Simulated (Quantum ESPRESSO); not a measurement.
# AlCl3 (C2/m): the Cl K absorption edge, part 2 of 4

How do site, polarisation and core hole shape the Cl K edge of AlCl3 (C2/m)?

Quantum ESPRESSO 7.5; X-ray absorption near-edge structure, plane-wave PAW LDA, one-electron final states by a Lanczos continued fraction.

So far. Step 2 (Ground state of the crystal): The mesh shows a gap of 5.05 eV, so the hole is first treated in a charged cell, without the excited electron. Step 3 (Spectrum without a core hole, Cl atom 1): Main maxima below 24 eV (height): 0.6 eV (1.05), 4.6 eV (1.62), 7.2 eV (1.67), 17.6 eV (1.22), 20.3 eV (1.02) and 21.8 eV (0.95). A K edge sees empty p states on the absorber.

## Step 5: Spectrum without a core hole, Cl atom 3

Without a hole the spectrum is the empty density of states of the right symmetry on the absorber, weighted by matrix elements. It needs only the small cell and serves as the baseline.

The absorber has 2 Al at 2.31 Å (bent, 95°, site symmetry 1).

The input, xspectra.in:

```
&input_xspectra
   calculation='xanes_dipole', edge='K'
   prefix='x', outdir='tmp', xiabs=3, xe0=4.5082
   xonly_plot=.false., x_save_file='xanes.sav'
   xniter=3000, xcheck_conv=20, xerror=0.005
   xcoordcrys=.false., xepsilon(1)=1, xepsilon(2)=0, xepsilon(3)=0
/
&plot
   xnepoint=413, xemin=-10, xemax=45, terminator=.true., cut_occ_states=.true.
   xgamma=0.4
/
&pseudos
   filecore='../Cl.wfc'
/
&cut_occ
   cut_desmooth=0.1, cut_stepl=0.05, cut_stepu=0.05, cut_ierror=1e-5
/
5 5 4 0 0 0
```

Launch:

```
$ OMP_NUM_THREADS=1 mpirun --oversubscribe --bind-to none -np 4 xspectra.x -nk 4 -in xspectra.in > xspectra.out
```

Log:

```text
     [... banner and references ...]
Reading input_file

     calculation: xanes_dipole

     xepsilon  [cartesian coordinates]:   1.000000   0.000000   0.000000

     xonly_plot: FALSE
        => complete calculation: Lanczos + spectrum plot

     filecore (core-wavefunction file): ../Cl.wfc

     main plot parameters:
        cut_occ_states: TRUE
        gamma_mode:  constant
        -> using xgamma [eV]:  0.40
        xemin [eV]: -10.00
        xemax [eV]:  45.00
        xnepoint:  413
        xe0 [eV]:   4.508200 (energy zero read in input file)

[...]
Results of STEP 1 successfully written in x_save_file
     x_save_file name:
     ->  xanes.sav
     x_save_file version:  2

     ... End STEP 1 ...

     ... Begin STEP 2 ...

     The spectrum is calculated using the following parameters:
        xe0 [eV]:    4.5082
        the occupied states are elimintate from the spectrum
        xemin [eV]: -10.00
        xemax [eV]:  45.00
        xnepoint:  413
        constant broadening parameter [eV]:    0.400
        Core level energy [eV]:  -2822.
         (from electron binding energy of neutral atoms in X-ray data booklet)

     Cross-section successfully written in xanes.dat

     ... End STEP 2 ...

                                END JOB XSpectra
```

The job ended after 1.9 min (4 MPI ranks of Intel Xeon 6975P-C (Granite Rapids), shared host; peak memory 0.11 GiB; 7.4 min of CPU time).

The Cl K spectrum, Cl atom 3, no core hole (energy from the lowest empty level; intensity scaled to a mean of 1 over the first 20 eV; the points at xe0, where the cut of filled states can leave a spike, are interpolated; polarised curves are means over the symmetry-equivalent atoms):

```csv
E (eV),isotropic,ε ∥ x,ε ∥ y,ε ∥ z
-2.0,0.06,0.08,0.06,0.05
-1.5,0.09,0.12,0.07,0.07
-1.0,0.13,0.18,0.11,0.10
-0.5,0.24,0.36,0.19,0.16
0.0,0.60,0.97,0.45,0.37
0.5,1.05,1.61,0.83,0.71
1.0,0.74,0.98,0.64,0.60
1.5,0.39,0.48,0.36,0.34
2.0,0.44,0.47,0.45,0.41
2.5,0.70,0.71,0.69,0.69
3.0,0.95,0.97,0.89,0.98
3.5,1.18,1.25,1.05,1.25
4.0,1.36,1.47,1.18,1.44
4.5,1.53,1.60,1.36,1.63
5.0,1.41,1.44,1.31,1.46
5.5,1.44,1.47,1.32,1.53
6.0,1.57,1.65,1.44,1.63
6.5,1.64,1.66,1.65,1.60
7.0,1.72,1.69,1.76,1.71
7.5,1.56,1.56,1.69,1.41
8.0,1.23,1.28,1.27,1.13
8.5,0.95,1.01,0.92,0.93
9.0,0.84,0.93,0.75,0.83
9.5,0.71,0.79,0.65,0.69
10.0,0.63,0.65,0.62,0.63
10.5,0.66,0.68,0.68,0.64
11.0,0.68,0.73,0.67,0.64
11.5,0.67,0.68,0.70,0.63
12.0,0.68,0.67,0.71,0.65
12.5,0.71,0.73,0.71,0.70
13.0,0.73,0.72,0.73,0.73
13.5,0.75,0.73,0.78,0.75
14.0,0.81,0.80,0.83,0.79
14.5,0.89,0.90,0.90,0.88
15.0,0.95,0.95,0.95,0.96
15.5,1.00,0.98,0.95,1.08
16.0,1.01,0.98,0.94,1.12
16.5,1.03,1.01,0.97,1.11
17.0,1.06,1.07,0.99,1.12
17.5,1.14,1.15,1.06,1.20
18.0,1.16,1.16,1.12,1.20
18.5,1.11,1.11,1.09,1.12
19.0,1.04,1.06,1.02,1.04
19.5,1.04,1.08,1.02,1.02
20.0,1.08,1.13,1.09,1.01
20.5,1.04,1.09,1.05,0.99
21.0,0.96,1.03,0.96,0.91
21.5,0.94,0.97,0.93,0.92
22.0,0.91,0.95,0.93,0.87
22.5,0.87,0.89,0.92,0.80
23.0,0.89,0.94,0.90,0.82
23.5,0.89,0.92,0.88,0.86
24.0,0.82,0.83,0.82,0.82
24.5,0.77,0.77,0.77,0.78
25.0,0.77,0.76,0.75,0.81
25.5,0.77,0.73,0.77,0.83
26.0,0.77,0.71,0.80,0.79
26.5,0.75,0.72,0.78,0.75
27.0,0.74,0.71,0.76,0.75
27.5,0.74,0.66,0.79,0.77
28.0,0.75,0.64,0.83,0.79
28.5,0.72,0.61,0.79,0.76
29.0,0.70,0.61,0.76,0.75
29.5,0.72,0.62,0.78,0.76
30.0,0.73,0.65,0.78,0.74
30.5,0.72,0.63,0.75,0.78
31.0,0.72,0.65,0.73,0.78
31.5,0.77,0.71,0.77,0.82
32.0,0.83,0.77,0.85,0.88
```

Main maxima below 24 eV (height): 0.6 eV (1.06), 4.6 eV (1.54), 7.1 eV (1.74), 17.9 eV (1.17) and 20.0 eV (1.08). 

## Step 6: Another broadening

The final state's lifetime shortens with energy, so measured features broaden above the edge; the saved Lanczos coefficients are redrawn with a width that grows.

The input, xspectra_plot.in:

```
&input_xspectra
   calculation='xanes_dipole', edge='K'
   prefix='x', outdir='tmp', xiabs=3, xe0=4.5082
   xonly_plot=.true., x_save_file='xanes.sav'
   xniter=3000, xcheck_conv=20, xerror=0.005
   xcoordcrys=.false., xepsilon(1)=1, xepsilon(2)=0, xepsilon(3)=0
/
&plot
   xnepoint=413, xemin=-10, xemax=45, terminator=.true., cut_occ_states=.true.
   gamma_mode='variable', gamma_energy(1)=4, gamma_energy(2)=25, gamma_value(1)=0.32, gamma_value(2)=2.5
/
&pseudos
   filecore='../Cl.wfc'
/
&cut_occ
   cut_desmooth=0.1, cut_stepl=0.05, cut_stepu=0.05, cut_ierror=1e-5
/
5 5 4 0 0 0
```

Launch:

```
$ OMP_NUM_THREADS=1 xspectra.x -in xspectra_plot.in > xspectra_plot.out
```

Log:

```text
     [... banner and references ...]
Reading input_file
     -------------------------------------------------------------------------

     calculation: xanes_dipole

     xonly_plot: TRUE
        => only the spectrum plot

     main plot parameters:
        cut_occ_states: TRUE
        gamma_mode:  variable
        -> first, constant up to point ( 4.00, 0.32) [eV]
        -> then, linear up to point (25.00, 2.50) [eV]
        -> finally, constant up to xemax
        xemin [eV]: -10.00
        xemax [eV]:  45.00
        xnepoint:  413
[...]
xemin [eV]: -10.00
        xemax [eV]:  45.00
        xnepoint:  413
        energy-dependent broadening parameter:
         -> first, constant up to point ( 4.00, 0.32) [eV]
         -> then, linear up to point (25.00, 2.50) [eV]
         -> finally, constant up to xemax
        Core level energy [eV]:  -2822.
         (from electron binding energy of neutral atoms in X-ray data booklet)

     Cross-section successfully written in xanes.dat

     -------------------------------------------------------------------------
                                END JOB XSpectra
     -------------------------------------------------------------------------
[key lines of the parts left out:]
Fermi level [eV]:   1.9826
```

Elapsed: 4.7 s, on 1 MPI rank; peak memory 0.05 GiB.

With a Lorentzian half width 0.32 eV up to 4 eV, rising linearly to 2.5 eV at 25 eV (counted from xe0, 2.5 eV below the zero used here), the maxima are 0.6 eV (1.22), 4.6 eV (1.45), 6.6 eV (1.53) and 17.9 eV (1.01).

## Step 7: Reference energy of the cell

The photon energy needs a difference of total energies, so the cell and mesh of the coming hole run are first run without a hole.

The input, scf.in:

```
&control
   calculation='scf', prefix='x', pseudo_dir='../pp', outdir='tmp', tprnfor=.true.
/
&system
   ibrav=0, nat=8, ntyp=2, nbnd=28
   ecutwfc=51, ecutrho=290
   occupations='fixed'
/
&electrons
   conv_thr=8.0e-08, electron_maxstep=120
   mixing_beta=0.5
/
ATOMIC_SPECIES
Cl 1.0 Cl.lda-nl-kjpaw.UPF
Al 1.0 Al.lda-nl-kjpaw.UPF
CELL_PARAMETERS angstrom
  2.95700000 -5.11700000 0.00000000
  2.95700000 5.11700000 0.00000000
  -1.92533108 0.00000000 5.83875023
ATOMIC_POSITIONS crystal
Cl   0.78530000 0.78530000 0.77370000
Cl   0.21470000 0.21470000 0.22630000
Cl   0.42689000 0.06951000 0.77520000
Cl   0.93049000 0.57311000 0.22480000
Cl   0.57311000 0.93049000 0.22480000
Cl   0.06951000 0.42689000 0.77520000
Al   0.16620000 0.83380000 0.00000000
Al   0.83380000 0.16620000 0.00000000
K_POINTS automatic
4 4 3 0 0 0
```

Launch:

```
$ OMP_NUM_THREADS=1 mpirun --oversubscribe --bind-to none -np 4 pw.x -nk 4 -in scf.in > scf.out
```

Log:

```text
     [... banner and references ...]
[banner, memory and clock lines left out]
using ibrav=0 with symmetry is DISCOURAGED, use correct ibrav instead

     G-vector sticks info

     bravais-lattice index     =            0
     lattice parameter (alat)  =      11.1682  a.u.
     unit-cell volume          =    1192.3760 (a.u.)^3
     number of atoms/cell      =            8
     number of atomic types    =            2
     number of electrons       =        48.00
[...]
Forces acting on atoms (cartesian axes, Ry/au):

     atom    1 type  1   force =     0.00057749   -0.00000000   -0.00029849
     atom    2 type  1   force =    -0.00057749    0.00000000    0.00029849
     atom    3 type  1   force =    -0.00055688   -0.00117590    0.00027525
[...]
atom    7 type  2   force =    -0.00000000   -0.00196621    0.00000000
     atom    8 type  2   force =     0.00000000    0.00196621    0.00000000

     Total force =     0.003956     Total SCF correction =     0.000068

     XML data file, charge density, pseudopotentials, collected wavefunctions
[key lines of the parts left out:]
!    total energy              =    -535.96162863 Ry
convergence has been achieved in   8 iterations
```

The job ended after 12 s (4 MPI ranks; peak memory 0.14 GiB; 46 s of CPU time).

Reference energy: -88314.067 eV with the cores included.

## Step 8: The atom with a core hole

The frozen core must hold the hole, so the absorber gets a data set of its own.

The input, Cl.lda-nl-kjpaw-1sch.ld1.in:

```
&input
   title='Cl', zed=17., rel=1, iswitch=3, dft='PZ',
   config='1s1 2s2 2p6 3s2 3p6 3d-1'
/
&inputp
   file_pseudopw='Cl.lda-nl-kjpaw-1sch.UPF', author='',
   lpaw=.true.,
   pseudotype=3,
   lloc=2,
   which_augfun='PSQ',
   rmatch_augfun_nc=.true.,
   nlcc=.true.,
   new_core_ps=.true.,
   rcore=1.3,
   tm=.true.,
   zval=8,
   lgipaw_reconstruction=.true., use_paw_as_gipaw=.true.
/
5
3S  1  0  2.00  0.00  1.20  1.30  0.0
3S  1  0  0.00  6.20  1.20  1.30  0.0
3P  2  1  6.00  0.00  1.30  1.60  0.0
3P  2  1  0.00  3.20  1.30  1.60  0.0
3D  3  2  0.00  1.50  1.10  1.10  0.0
```

Launch:

```
$ ld1.x < Cl.lda-nl-kjpaw-1sch.ld1.in > Cl.lda-nl-kjpaw-1sch.ld1.out
```

Log:

```text
     [... banner and references ...]
PAW data will be used for GIPAW calculation
     --------------------------- All-electron run ----------------------------

     Cl
     scalar relativistic calculation

     atomic number is 17.00
     dft =PZ   lsd =0 sic =0 latt =0  beta=0.20 tr2=1.0E-14
     Exchange-correlation= PZ
                           (   1   1   0   0   0   0   0)
     mesh =1157 r(mesh) = 101.16842 a.u. xmin = -7.00 dx = 0.01250
     1 Ry =  13.60569312 eV, c = 137.03599908

     n l     nl                  e(Ry)          e(Ha)          e(eV)
     1 0     1S 1( 1.00)      -214.4565      -107.2282     -2917.8290
     2 0     2S 1( 2.00)       -20.9292       -10.4646      -284.7562
     2 1     2P 1( 6.00)       -16.9142        -8.4571      -230.1290
[...]
final scf error:  8.5E-15 reached in  36 iterations

     Etot =    -712.933733 Ry,    -356.466867 Ha,   -9699.957589 eV

     Ekin =     714.722891 Ry,     357.361445 Ha,    9724.300320 eV
     Encl =   -1743.980913 Ry,    -871.990456 Ha,  -23728.069109 eV
     Eh   =     361.619279 Ry,     180.809639 Ha,    4920.080937 eV
     Exc  =     -45.294990 Ry,     -22.647495 Ha,    -616.269738 eV

     normalization and overlap integrals

     s(1S/1S) =  1.000000  <r> =   0.0896  <r2> =    0.0108  r(max) =   0.0588
     s(1S/2S) = -0.001298
     s(1S/3S) = -0.000424
     s(2S/2S) =  1.000000  <r> =   0.4258  <r2> =    0.2151  r(max) =   0.3471
     s(2S/3S) = -0.000231
     s(2P/2P) =  1.000000  <r> =   0.3790  <r2> =    0.1784  r(max) =   0.2806
     s(2P/3P) = -0.000172
     s(3S/3S) =  1.000000  <r> =   1.4379  <r2> =    2.4127  r(max) =   1.1964
     s(3P/3P) =  1.000000  <r> =   1.6620  <r2> =    3.3377  r(max) =   1.2895

[...]
final scf error:  8.5E-15 reached in  36 iterations

     Etot =    -712.933733 Ry,    -356.466867 Ha,   -9699.957589 eV

     Ekin =     714.722891 Ry,     357.361445 Ha,    9724.300320 eV
     Encl =   -1743.980913 Ry,    -871.990456 Ha,  -23728.069109 eV
     Eh   =     361.619279 Ry,     180.809639 Ha,    4920.080937 eV
     Exc  =     -45.294990 Ry,     -22.647495 Ha,    -616.269738 eV

     normalization and overlap integrals

     s(1S/1S) =  1.000000  <r> =   0.0896  <r2> =    0.0108  r(max) =   0.0588
     s(1S/2S) = -0.001298
     s(1S/3S) = -0.000424
     s(2S/2S) =  1.000000  <r> =   0.4258  <r2> =    0.2151  r(max) =   0.3471
     s(2S/3S) = -0.000231
     s(2P/2P) =  1.000000  <r> =   0.3790  <r2> =    0.1784  r(max) =   0.2806
     s(2P/3P) = -0.000172
     s(3S/3S) =  1.000000  <r> =   1.4379  <r2> =    2.4127  r(max) =   1.1964
     s(3P/3P) =  1.000000  <r> =   1.6620  <r2> =    3.3377  r(max) =   1.2895

     ------------------------ End of All-electron run ------------------------

     ---------------------- Testing the pseudopotential ----------------------

     Cl
     scalar relativistic calculation

     atomic number is 17.00   valence charge is  8.00
     dft = SLA  PZ   NOGX NOGC   lsd =0 sic =0 latt =0  beta=0.20 tr2=1.0E-14
     mesh =1157 r(mesh) = 101.16842 xmin = -7.00 dx = 0.01250

     n l     nl             e AE (Ry)        e PS (Ry)    De AE-PS (Ry)
     1 0     3S   1( 2.00)       -1.70167       -1.70168        0.00002
     2 1     3P   1( 6.00)       -0.77163       -0.77164        0.00001

     eps = 8.3E-17  iter =  4

     Etot =    -712.933733 Ry,    -356.466867 Ha,   -9699.957589 eV
     Etotps =   -78.621494 Ry,     -39.310747 Ha,   -1069.699917 eV

     Ekin =      52.885453 Ry,      26.442727 Ha,     719.543245 eV
     Encl =    -122.473888 Ry,     -61.236944 Ha,   -1666.342138 eV
     Ehrt =      36.261926 Ry,      18.130963 Ha,     493.368632 eV
     Ecxc =     -45.294984 Ry,     -22.647492 Ha,    -616.269656 eV
     (Ecc =      -0.379933 Ry,      -0.189966 Ha,      -5.169246 eV)

     ---------------------- End of pseudopotential test ----------------------
```

Elapsed: 0.79 s, on 1 MPI rank; peak memory 0.13 GiB.

Removing the core electron and adding it to the valence shell costs the free atom 2820.4 eV.

## Step 9: Cell with FCH, Cl atom 1

The holes are 5.9 Å apart. The excited electron is left out and a uniform background balances the charge.

Changes to scf.in since step 7:

```diff
@@ -4,5 +4,6 @@
 &system
-   ibrav=0, nat=8, ntyp=2, nbnd=28
+   ibrav=0, nat=8, ntyp=3, nbnd=28
    ecutwfc=51, ecutrho=290
    occupations='fixed'
+   tot_charge=1
 /
@@ -13,2 +14,3 @@
 ATOMIC_SPECIES
+Cl0 1.0 Cl.lda-nl-kjpaw-1sch.UPF
 Cl 1.0 Cl.lda-nl-kjpaw.UPF
@@ -20,3 +22,3 @@
 ATOMIC_POSITIONS crystal
-Cl   0.78530000 0.78530000 0.77370000
+Cl0  0.78530000 0.78530000 0.77370000
 Cl   0.21470000 0.21470000 0.22630000
```

Launch:

```
$ OMP_NUM_THREADS=1 mpirun --oversubscribe --bind-to none -np 4 pw.x -nk 4 -in scf.in > scf.out
```

Log:

```text
     [... banner and references ...]
[banner, memory and clock lines left out]
using ibrav=0 with symmetry is DISCOURAGED, use correct ibrav instead

     G-vector sticks info

     bravais-lattice index     =            0
     lattice parameter (alat)  =      11.1682  a.u.
     unit-cell volume          =    1192.3760 (a.u.)^3
     number of atoms/cell      =            8
     number of atomic types    =            3
     number of electrons       =        48.00
     number of Kohn-Sham states=           28
     kinetic-energy cutoff     =      51.0000  Ry
     charge density cutoff     =     290.0000  Ry
     scf convergence threshold =      8.0E-08
     mixing beta               =       0.5000
     number of iterations used =            8  plain     mixing
     Exchange-correlation= SLA  PZ   NOGX NOGC
                           (   1   1   0   0   0   0   0)

     celldm(1)=  11.168192  celldm(2)=   0.000000  celldm(3)=   0.000000
     celldm(4)=   0.000000  celldm(5)=   0.000000  celldm(6)=   0.000000

     crystal axes: (cart. coord. in units of alat)
               a(1) = (   0.500342  -0.865828   0.000000 )
               a(2) = (   0.500342   0.865828   0.000000 )
               a(3) = (  -0.325778   0.000000   0.987952 )

     reciprocal axes: (cart. coord. in units 2 pi/alat)
               b(1) = (  0.999316 -0.577482  0.329525 )
               b(2) = (  0.999316  0.577482  0.329525 )
               b(3) = ( -0.000000  0.000000  1.012195 )

     PseudoPot. #1 for Cl:     Pseudo is Projector augmented-wave + core cor, Zval =  8.0

     PseudoPot. #2 for Cl:     Pseudo is Projector augmented-wave + core cor, Zval =  7.0

[...]
iteration #  7     ecut=    51.00 Ry     beta= 0.50
     Davidson diagonalization with overlap
     ethr =  4.52E-09,  avg # of iterations =  3.0

     total energy              =    -538.02888606 Ry
     estimated scf accuracy    <       0.00000018 Ry

     iteration #  8     ecut=    51.00 Ry     beta= 0.50
     Davidson diagonalization with overlap
     ethr =  3.81E-10,  avg # of iterations =  3.1

     End of self-consistent calculation

          k = 0.0000 0.0000 0.0000 (  7369 PWs)   bands (ev):

   -17.2054 -12.3186 -11.3452 -11.2188 -10.8874 -10.7279  -5.6047  -5.0789
    -4.0810  -2.7338  -1.9700  -1.5418  -1.0214  -0.5539  -0.4312   0.3043
     0.5456   0.8687   1.0348   1.2454   1.5796   1.9948   2.1064   2.1311
     6.6351   7.1256   8.8286   9.6303

     [... bands of 16 further k-points ...]

     highest occupied, lowest unoccupied level (ev):     2.2660    6.6351

!    total energy              =    -538.02888611 Ry
     total all-electron energy =     -6283.585551 Ry
     estimated scf accuracy    <       0.00000002 Ry

     The total energy is the sum of the following terms:
     one-electron contribution =     -33.20535737 Ry
     hartree contribution      =      39.62833142 Ry
     xc contribution           =     -46.58878478 Ry
     ewald contribution        =    -161.12754288 Ry
     one-center paw contrib.   =    -336.73553251 Ry

     convergence has been achieved in   8 iterations

     Forces acting on atoms (cartesian axes, Ry/au):

     atom    1 type  1   force =    -0.04356424    0.00000000   -0.06986243
     atom    2 type  2   force =    -0.01783199   -0.00000000   -0.03146006
     atom    3 type  2   force =    -0.00833964   -0.00448962   -0.00854229
[...]
atom    7 type  3   force =     0.03123351   -0.07534985    0.07262821
     atom    8 type  3   force =     0.03123351    0.07534985    0.07262821

     Total force =     0.181268     Total SCF correction =     0.000185

     XML data file, charge density, pseudopotentials, collected wavefunctions
```

It took 12 s on 4 MPI ranks; peak memory 0.15 GiB; 47 s of CPU time.

Energy with the hole: -85492.537 eV, cores included.

(Part 2 of 4 ends here.)

[Banner, clock and machine lines of the logs are left out without a mark of their own.]

[Logs are printed without paths, hosts, clocks, repeated set-up lines and the standing remarks that a program may print on its own settings, such as how far it seeks lower states.]

[Hosts, paths, dates, database ids (printed as entryN), source tags and the programs' standing remarks are cut or masked in the printed files.]

[Lists of maxima count a maximum above −3 eV only where it reaches 4 % of the highest in the window and stands out from its surroundings by 2 % of it (1.5 % where it reaches 55 %); shoulders and weaker maxima are passed over, and of the rest the first, up to two pre-edge ones and the few strongest are named.]
